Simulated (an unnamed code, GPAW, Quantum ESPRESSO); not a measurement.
# Mg2Ge: valence-band photoemission, part 7 of 9

Wanted: projected DOS of Mg2Ge, weighted into photoemission and X-ray emission spectra, at several levels of theory.

unnamed code, Quantum ESPRESSO 7.5 and GPAW 26.7.0; DFT, PBE, plane-wave PAW, default files, scalar-relativistic (the session's first sound run).

So far. Step 5 (Quantum ESPRESSO: self-consistent run): The run ends at a pressure of 0.99 GPa.

The database entry behind the starting cell differs from later determinations by our own check (0.1 to 0.3 % short, probably kX units), so it need not match the best structure at ambient conditions.

### 8. Quantum ESPRESSO: bands

Level of this step: DFT, PBE, plane waves, ultrasoft GBRV pseudopotentials, scalar-relativistic (Quantum ESPRESSO).

The bands are solved at chosen points on the fixed potential.

bands.in reads:

```
&control
  calculation = 'bands'
  prefix = 'pes'
  outdir = './tmp'
  pseudo_dir = './pp'
  verbosity = 'high'
/
&system
  ibrav = 0
  nat = 3
  ntyp = 2
  ecutwfc = 40.0
  ecutrho = 200.0
  occupations = 'smearing'
  nbnd = 27
  smearing = 'fd'
  degauss = 0.00367
/
&electrons
  conv_thr = 3e-09
  mixing_beta = 0.5
  electron_maxstep = 120
  diago_full_acc = .true.
/
ATOMIC_SPECIES
Ge 72.6300 ge_pbe_v1.4.uspp.F.UPF
Mg 24.3050 mg_pbe_v1.4.uspp.F.UPF
CELL_PARAMETERS angstrom
 0.000000000 3.189000000 3.189000000
 3.189000000 0.000000000 3.189000000
 3.189000000 3.189000000 0.000000000
ATOMIC_POSITIONS crystal
Ge 0.000000000 0.000000000 0.000000000
Mg 0.750000000 0.750000000 0.750000000
Mg 0.250000000 0.250000000 0.250000000
K_POINTS crystal
92
 0.00000000 0.00000000 0.00000000 1
 0.03333333 0.00000000 0.03333333 1
 0.06666667 0.00000000 0.06666667 1
 0.10000000 0.00000000 0.10000000 1
 0.13333333 0.00000000 0.13333333 1
 0.16666667 0.00000000 0.16666667 1
 ! [... 84 more points ...]
 0.50000000 0.01666667 0.51666667 1
 0.50000000 0.00000000 0.50000000 1
```

Started as:

```console
OMP_NUM_THREADS=1 mpirun -n 4 pw.x -nk 4 -in bands.in > bands.out
```

The program printed:

```text
[banner, memory and clock lines left out]
Program PWSCF v.7.5 starts

          URL

     Atomic positions and unit cell read from directory:
     ./tmp/pes.save/

     Message from routine setup:
     using ibrav=0 with symmetry is DISCOURAGED, use correct ibrav instead

     G-vector sticks info

     bravais-lattice index     =            0
     lattice parameter (alat)  =       8.5225  a.u.
     unit-cell volume          =     437.7137 (a.u.)^3
     number of atoms/cell      =            3
     number of atomic types    =            2
     number of electrons       =        34.00
     number of Kohn-Sham states=           27
     kinetic-energy cutoff     =      40.0000  Ry
     charge density cutoff     =     200.0000  Ry
     Exchange-correlation=  SLA  PW   PBX  PBC
                           (   1   4   3   4   0   0   0)

     celldm(1)=   8.522527  celldm(2)=   0.000000  celldm(3)=   0.000000
     celldm(4)=   0.000000  celldm(5)=   0.000000  celldm(6)=   0.000000

     crystal axes: (cart. coord. in units of alat)
               a(1) = (   0.000000   0.707107   0.707107 )
               a(2) = (   0.707107   0.000000   0.707107 )
               a(3) = (   0.707107   0.707107   0.000000 )

     reciprocal axes: (cart. coord. in units 2 pi/alat)
               b(1) = ( -0.707107  0.707107  0.707107 )
               b(2) = (  0.707107 -0.707107  0.707107 )
               b(3) = (  0.707107  0.707107 -0.707107 )

     PseudoPot. # 1 for Ge read from file:
     ./pp/ge_pbe_v1.4.uspp.F.UPF
     Pseudo is Ultrasoft + core correction, Zval = 14.0
     Generated by new atomic code, or converted to UPF format
     Using radial grid of  873 points,  6 beta functions with:
                l(1) =   0
                l(2) =   0
                l(3) =   1
                l(4) =   1
                l(5) =   2
                l(6) =   2
     Q(r) pseudized with  8 coefficients,  rinner =    1.400   1.400   1.400
                                                       1.400   1.400

     PseudoPot. # 2 for Mg read from file:
     ./pp/mg_pbe_v1.4.uspp.F.UPF
     Pseudo is Ultrasoft, Zval = 10.0
     Generated by new atomic code, or converted to UPF format
     Using radial grid of  821 points,  7 beta functions with:
                l(1) =   0
                l(2) =   0
                l(3) =   0
                l(4) =   1
                l(5) =   1
                l(6) =   2
                l(7) =   2
     Q(r) pseudized with  8 coefficients,  rinner =    1.200   1.200   1.200
                                                       1.200   1.200

     atomic species   valence    mass     pseudopotential
     Ge               14.00    72.63000     Ge( 1.00)
     Mg               10.00    24.30500     Mg( 1.00)

     48 Sym. Ops., with inversion, found

                                    s                        frac. trans.

      isym =  1     identity

 cryst.   s( 1) = (     1          0          0      )
                  (     0          1          0      )
                  (     0          0          1      )

 cart.    s( 1) = (  1.0000000 -0.0000000  0.0000000 )
                  ( -0.0000000  1.0000000  0.0000000 )
                  ( -0.0000000  0.0000000  1.0000000 )

      isym =  2     180 deg rotation - cart. axis [0,0,1]

 cryst.   s( 2) = (     0          1         -1      )
                  (     1          0         -1      )
                  (     0          0         -1      )

 cart.    s( 2) = ( -1.0000000  0.0000000  0.0000000 )
                  (  0.0000000 -1.0000000  0.0000000 )
                  (  0.0000000 -0.0000000  1.0000000 )

      isym =  3     180 deg rotation - cart. axis [0,1,0]

 cryst.   s( 3) = (     0         -1          1      )
                  (     0         -1          0      )
                  (     1         -1          0      )

 cart.    s( 3) = ( -1.0000000 -0.0000000 -0.0000000 )
                  (  0.0000000  1.0000000 -0.0000000 )
                  (  0.0000000  0.0000000 -1.0000000 )

      isym =  4     180 deg rotation - cart. axis [1,0,0]

 cryst.   s( 4) = (    -1          0          0      )
                  (    -1          0          1      )
                  (    -1          1          0      )

 cart.    s( 4) = (  1.0000000  0.0000000 -0.0000000 )
                  ( -0.0000000 -1.0000000 -0.0000000 )
                  ( -0.0000000 -0.0000000 -1.0000000 )

      isym =  5     180 deg rotation - cart. axis [1,1,0]

 cryst.   s( 5) = (    -1          0          1      )
[...]
cart.    s( 5) = ( -0.0000000  1.0000000 -0.0000000 )
[...]
isym =  6     180 deg rotation - cart. axis [1,-1,0]

 cryst.   s( 6) = (     0         -1          0      )
[...]
cart.    s( 6) = (  0.0000000 -1.0000000 -0.0000000 )
[...]
isym =  7      90 deg rotation - cart. axis [0,0,-1]

 cryst.   s( 7) = (     0          1          0      )
[...]
cart.    s( 7) = (  0.0000000  1.0000000  0.0000000 )
[...]
isym =  8      90 deg rotation - cart. axis [0,0,1]

 cryst.   s( 8) = (     1          0         -1      )
[...]
cart.    s( 8) = ( -0.0000000 -1.0000000  0.0000000 )
[...]
isym =  9     180 deg rotation - cart. axis [1,0,1]

 cryst.   s( 9) = (    -1          1          0      )
[...]
cart.    s( 9) = (  0.0000000  0.0000000  1.0000000 )
[...]
isym = 10     180 deg rotation - cart. axis [-1,0,1]

 cryst.   s(10) = (     0          0         -1      )
[...]
cart.    s(10) = ( -0.0000000  0.0000000 -1.0000000 )
[...]
isym = 11      90 deg rotation - cart. axis [0,1,0]

 cryst.   s(11) = (     0          0          1      )
[...]
cart.    s(11) = ( -0.0000000 -0.0000000  1.0000000 )
[...]
isym = 12      90 deg rotation - cart. axis [0,-1,0]

 cryst.   s(12) = (     1         -1          0      )
[...]
cart.    s(12) = (  0.0000000 -0.0000000 -1.0000000 )
[...]
isym = 13     180 deg rotation - cart. axis [0,1,1]

 cryst.   s(13) = (     1          0          0      )
[...]
cart.    s(13) = ( -1.0000000  0.0000000 -0.0000000 )
[...]
isym = 14     180 deg rotation - cart. axis [0,1,-1]

 cryst.   s(14) = (    -1          0          0      )
[...]
cart.    s(14) = ( -1.0000000 -0.0000000  0.0000000 )
[...]
isym = 15      90 deg rotation - cart. axis [-1,0,0]

[...]

     Check: negative core charge=   -0.000001

     The potential is recalculated from file :
     ./tmp/pes.save/charge-density

     Starting wfcs are   19 randomized atomic wfcs +    8 random wfcs

     Band Structure Calculation
     Davidson diagonalization with overlap

     Computing kpt #:     1  of    23 on this pool

     Computing kpt #:     2  of    23 on this pool

     Computing kpt #:     3  of    23 on this pool

     Computing kpt #:     4  of    23 on this pool

     Computing kpt #:     5  of    23 on this pool

     Computing kpt #:     6  of    23 on this pool

     Computing kpt #:     7  of    23 on this pool

     Computing kpt #:     8  of    23 on this pool

     Computing kpt #:     9  of    23 on this pool

     Computing kpt #:    10  of    23 on this pool

     Computing kpt #:    11  of    23 on this pool

     Computing kpt #:    12  of    23 on this pool

     Computing kpt #:    13  of    23 on this pool

     Computing kpt #:    14  of    23 on this pool

     Computing kpt #:    15  of    23 on this pool

     Computing kpt #:    16  of    23 on this pool

     Computing kpt #:    17  of    23 on this pool

     Computing kpt #:    18  of    23 on this pool

     Computing kpt #:    19  of    23 on this pool

     Computing kpt #:    20  of    23 on this pool

     Computing kpt #:    21  of    23 on this pool

     Computing kpt #:    22  of    23 on this pool

     Computing kpt #:    23  of    23 on this pool

     ethr =  8.82E-12,  avg # of iterations = 27.6

     End of band structure calculation

          k = 0.0000 0.0000 0.0000 (  1893 PWs)   bands (ev):

   -69.3723 -69.3694 -36.1485 -36.1485 -36.1485 -36.1347 -36.1347 -36.1347
   -16.9611 -16.9611 -16.9611 -16.9444 -16.9444  -3.0404   6.7153   6.7153
     6.7153   7.7715   9.5484   9.5484   9.5484  12.8247  12.8247  12.8941
    13.8114  13.8114  13.8114

          k =-0.0000 0.0471 0.0000 (  1877 PWs)   bands (ev):

   -69.3723 -69.3694 -36.1485 -36.1485 -36.1483 -36.1349 -36.1347 -36.1347
   -16.9612 -16.9611 -16.9611 -16.9444 -16.9444  -3.0279   6.5346   6.6685
     6.6685   7.9622   9.4966   9.6151   9.6151  12.5155  12.8400  12.9725
    13.8365  13.8365  14.0986

          k =-0.0000 0.0943 0.0000 (  1868 PWs)   bands (ev):

   -69.3723 -69.3695 -36.1486 -36.1486 -36.1478 -36.1354 -36.1346 -36.1346
   -16.9612 -16.9611 -16.9611 -16.9444 -16.9443  -2.9905   6.1703   6.5407
     6.5407   8.3520   9.3545   9.8021   9.8021  11.9713  12.8862  13.1941
    13.9122  13.9122  14.5794

          k = 0.0000 0.1414-0.0000 (  1860 PWs)   bands (ev):

   -69.3722 -69.3695 -36.1487 -36.1487 -36.1469 -36.1364 -36.1346 -36.1346
   -16.9613 -16.9609 -16.9609 -16.9445 -16.9443  -2.9286   5.7647   6.3595
     6.3595   8.7779   9.1521  10.0803  10.0803  11.4292  12.9630  13.5288
    14.0400  14.0400  15.0373

          k = 0.0000 0.1886-0.0000 (  1876 PWs)   bands (ev):

   -69.3722 -69.3696 -36.1488 -36.1488 -36.1458 -36.1376 -36.1345 -36.1345
   -16.9614 -16.9608 -16.9608 -16.9445 -16.9442  -2.8431   5.3548   6.1512
     6.1512   8.9184   9.1381  10.4212  10.4212  10.9997  13.0703  13.9474
    14.2217  14.2217  15.4421

          k = 0.0000 0.2357-0.0000 (  1876 PWs)   bands (ev):

   -69.3721 -69.3696 -36.1489 -36.1489 -36.1444 -36.1390 -36.1344 -36.1344
[...]
14.4602  14.4602  15.8060

          k = 0.0000 0.2828-0.0000 (  1868 PWs)   bands (ev):

[...]
14.7583  14.9569  16.1504

          k =-0.0000 0.3300 0.0000 (  1876 PWs)   bands (ev):

[...]
15.1185  15.5235  16.4918

          k = 0.0000 0.3771-0.0000 (  1876 PWs)   bands (ev):

[...]
15.5421  16.1209  16.8369

          k =-0.0000 0.4243 0.0000 (  1868 PWs)   bands (ev):

[...]
16.0286  16.7431  17.1797

          k =-0.0000 0.4714 0.0000 (  1876 PWs)   bands (ev):

[...]
16.5740  17.3843  17.4918

          k =-0.0000 0.5185 0.0000 (  1868 PWs)   bands (ev):

[...]
17.1559  17.7054  17.7338

          k = 0.0000 0.5657-0.0000 (  1868 PWs)   bands (ev):

[...]
17.1272  17.7212  17.8804

          k =-0.0000 0.6128 0.0000 (  1872 PWs)   bands (ev):

[...]
16.6581  17.5170  17.8569

          k = 0.0000 0.6600-0.0000 (  1864 PWs)   bands (ev):

[...]
16.2751  17.2126  17.5142

          k = 0.0000 0.7071 0.0000 (  1868 PWs)   bands (ev):

[...]
16.1102  17.0413  17.3787

          k = 0.0118 0.7071 0.0118 (  1868 PWs)   bands (ev):

[...]
k = 0.0236 0.7071 0.0236 (  1868 PWs)   bands (ev):

[...]
k = 0.0354 0.7071 0.0354 (  1858 PWs)   bands (ev):

[...]
k = 0.0471 0.7071 0.0471 (  1862 PWs)   bands (ev):

[...]
k = 0.0589 0.7071 0.0589 (  1850 PWs)   bands (ev):

[...]
k = 0.0707 0.7071 0.0707 (  1860 PWs)   bands (ev):

[...]
k = 0.0825 0.7071 0.0825 (  1860 PWs)   bands (ev):

[...]
k = 0.0943 0.7071 0.0943 (  1860 PWs)   bands (ev):

[...]
k = 0.1061 0.7071 0.1061 (  1858 PWs)   bands (ev):

[...]
k = 0.1179 0.7071 0.1179 (  1862 PWs)   bands (ev):

[...]
k = 0.1296 0.7071 0.1296 (  1862 PWs)   bands (ev):

[...]
k = 0.1414 0.7071 0.1414 (  1864 PWs)   bands (ev):

[...]
k = 0.1532 0.7071 0.1532 (  1864 PWs)   bands (ev):

[...]
k = 0.1650 0.7071 0.1650 (  1860 PWs)   bands (ev):

[...]
k = 0.5303 0.5303-0.0000 (  1878 PWs)   bands (ev):

[...]
k = 0.3182 0.3182-0.0000 (  1869 PWs)   bands (ev):

[...]
k = 0.2828 0.2828-0.0000 (  1873 PWs)   bands (ev):

[...]
k = 0.1414 0.1414-0.0000 (  1879 PWs)   bands (ev):

[...]
k = 0.0707 0.0707-0.0000 (  1873 PWs)   bands (ev):

[...]
k = 0.0354 0.0354-0.0000 (  1875 PWs)   bands (ev):

[...]
13.6918  14.3261  14.3261

          k = 0.0707 0.0707 0.0707 (  1874 PWs)   bands (ev):

[...]
13.6704  14.7627  14.7627

          k = 0.0943 0.0943 0.0943 (  1874 PWs)   bands (ev):

[...]
13.9423  15.2455  15.2455

          k = 0.1179 0.1179 0.1179 (  1877 PWs)   bands (ev):

[...]
14.3851  15.7619  15.7619

          k = 0.1414 0.1414 0.1414 (  1877 PWs)   bands (ev):

[...]
14.9110  16.3052  16.3052

          k = 0.1650 0.1650 0.1650 (  1889 PWs)   bands (ev):

[...]
15.4965  16.8684  16.8684

          k = 0.1886 0.1886 0.1886 (  1880 PWs)   bands (ev):

   -69.3718 -69.3699 -36.1464 -36.1463 -36.1463 -36.1372 -36.1370 -36.1370
   -16.9612 -16.9606 -16.9606 -16.9443 -16.9443  -2.4845   3.5142   6.2364
     6.2364   8.0872   9.9465   9.9465  11.6704  12.1129  12.1129  12.6229
    16.1289  17.4359  17.4359

          k = 0.2121 0.2121 0.2121 (  1877 PWs)   bands (ev):

   -69.3717 -69.3700 -36.1459 -36.1457 -36.1457 -36.1378 -36.1376 -36.1376
   -16.9612 -16.9605 -16.9605 -16.9443 -16.9443  -2.3558   3.1328   6.1714
     6.1714   7.9995   9.8570   9.8570  11.8387  12.4035  12.4035  12.7765
    16.7976  17.9394  17.9394

          k = 0.2357 0.2357 0.2357 (  1886 PWs)   bands (ev):

   -69.3716 -69.3701 -36.1453 -36.1451 -36.1451 -36.1385 -36.1382 -36.1382
   -16.9612 -16.9604 -16.9604 -16.9442 -16.9442  -2.2243   2.7853   6.1149
[... further rows ...]
```

This step gave:

| Property | Result |
| --- | --- |
| gap on the path | 0.1478 eV |
| least direct gap on the path | 1.056 eV |
| valence top on path | -1.00e-4 eV |

The electronic bands at the labelled points (eV, zero at the valence-band maximum; v1 is the highest filled band, c1 the lowest empty one):

| point | v4 | v3 | v2 | v1 | c1 | c2 | c3 | c4 |
| --- | --- | --- | --- | --- | --- | --- | --- | --- |
| Γ | -9.76 | 0.00 | 0.00 | 0.00 | 1.06 | 2.83 | 2.83 | 2.83 |
| 0.47 of the way | -9.17 | -2.54 | -1.19 | -1.19 | 1.49 | 1.95 | 4.88 | 4.92 |
| X | -8.05 | -4.53 | -2.01 | -2.01 | 0.15 | 0.56 | 7.92 | 7.92 |
| 0.47 of the way | -8.05 | -4.44 | -2.59 | -1.93 | 0.37 | 1.27 | 7.27 | 7.30 |
| U | -8.08 | -4.10 | -3.51 | -1.68 | 0.72 | 3.13 | 6.06 | 6.10 |
| jump to K | -8.08 | -4.10 | -3.51 | -1.68 | 0.72 | 3.13 | 6.06 | 6.10 |
| 0.47 of the way | -8.95 | -3.31 | -2.18 | -0.48 | 2.24 | 3.70 | 3.75 | 3.84 |
| Γ | -9.76 | 0.00 | 0.00 | 0.00 | 1.06 | 2.83 | 2.83 | 2.83 |
| 0.47 of the way | -9.32 | -2.79 | -0.41 | -0.41 | 1.47 | 3.29 | 3.29 | 4.60 |
| L | -8.52 | -4.85 | -0.73 | -0.73 | 1.02 | 2.77 | 2.77 | 4.85 |
| 0.47 of the way | -8.32 | -4.51 | -2.47 | -1.41 | 2.27 | 2.31 | 4.49 | 5.46 |
| W | -8.02 | -3.67 | -3.67 | -2.70 | 2.78 | 3.74 | 3.79 | 3.79 |
| 0.53 of the way | -8.04 | -4.34 | -2.65 | -2.38 | 1.03 | 1.54 | 6.05 | 6.53 |
| X | -8.05 | -4.53 | -2.01 | -2.01 | 0.15 | 0.56 | 7.92 | 7.92 |

The electronic bands as a text plot (rows in eV, shown from -8.0 to 5.9 only):

```
    5.6 |+     ++         ++      +++++ ++   +      ++++     +
    5.0 | +   +            ++       +     ++++++++++  +++   +
    4.5 |  ++              +++++ +++       ++           ++ ++
    3.9 |   ++            +   ++++++      +          +   +++
    3.3 | ++                     +++++   ++++++    ++    + +
    2.7 |+++ +           +         ++++++      +++++  +++++++
    2.1 |  ++++         +      +++++                ++++    +
    1.6 | +   ++            +++     ++  ++++++     ++        ++
    1.0 |+      +++    +  ++          ++      +++++          +++
    0.4 |         ++++++++                                     ++
   -0.2 |***                     ************
   -0.8 | ****               ****  * *  **   ********
   -1.3 |   * ***         ***    ** *              ****
   -1.9 |    *   *********      * **      *          * **      **
   -2.5 |     *        *       * *         *          *  *******
   -3.1 |      **       *    ** *           *          **   *
   -3.7 |        **      *******             **          ***
   -4.2 |          ** ****  *                  *      ***   ****
   -4.8 |            *                          ******          *
   -5.4 |
   -6.0 |
   -6.6 |
   -7.1 |
   -7.7 |
         Γ           X  U|K            Γ         L        W     X
```

On this path the gap is indirect, 0.15 eV, with the valence top at Γ and the conduction bottom at X. The least direct gap is 1.06 eV.

(Part 7 of 9 ends here.)

[Logs are printed without paths, hosts, clocks, repeated set-up lines and the standing remarks that a program may print on its own settings, such as how far it seeks lower states.]

[Hosts, paths, dates, database ids (printed as entryN), source tags and the programs' standing remarks are cut or masked in the printed files.]

[Maps of the electrostatic potential energy from the unnamed code leave out the sawtooth potential of an applied field or a dipole correction, so their vacuum need not be flat; work functions include it.]

[Peak lists hold at most the 14 tallest peaks of each spectrum; further lines can be left out.]
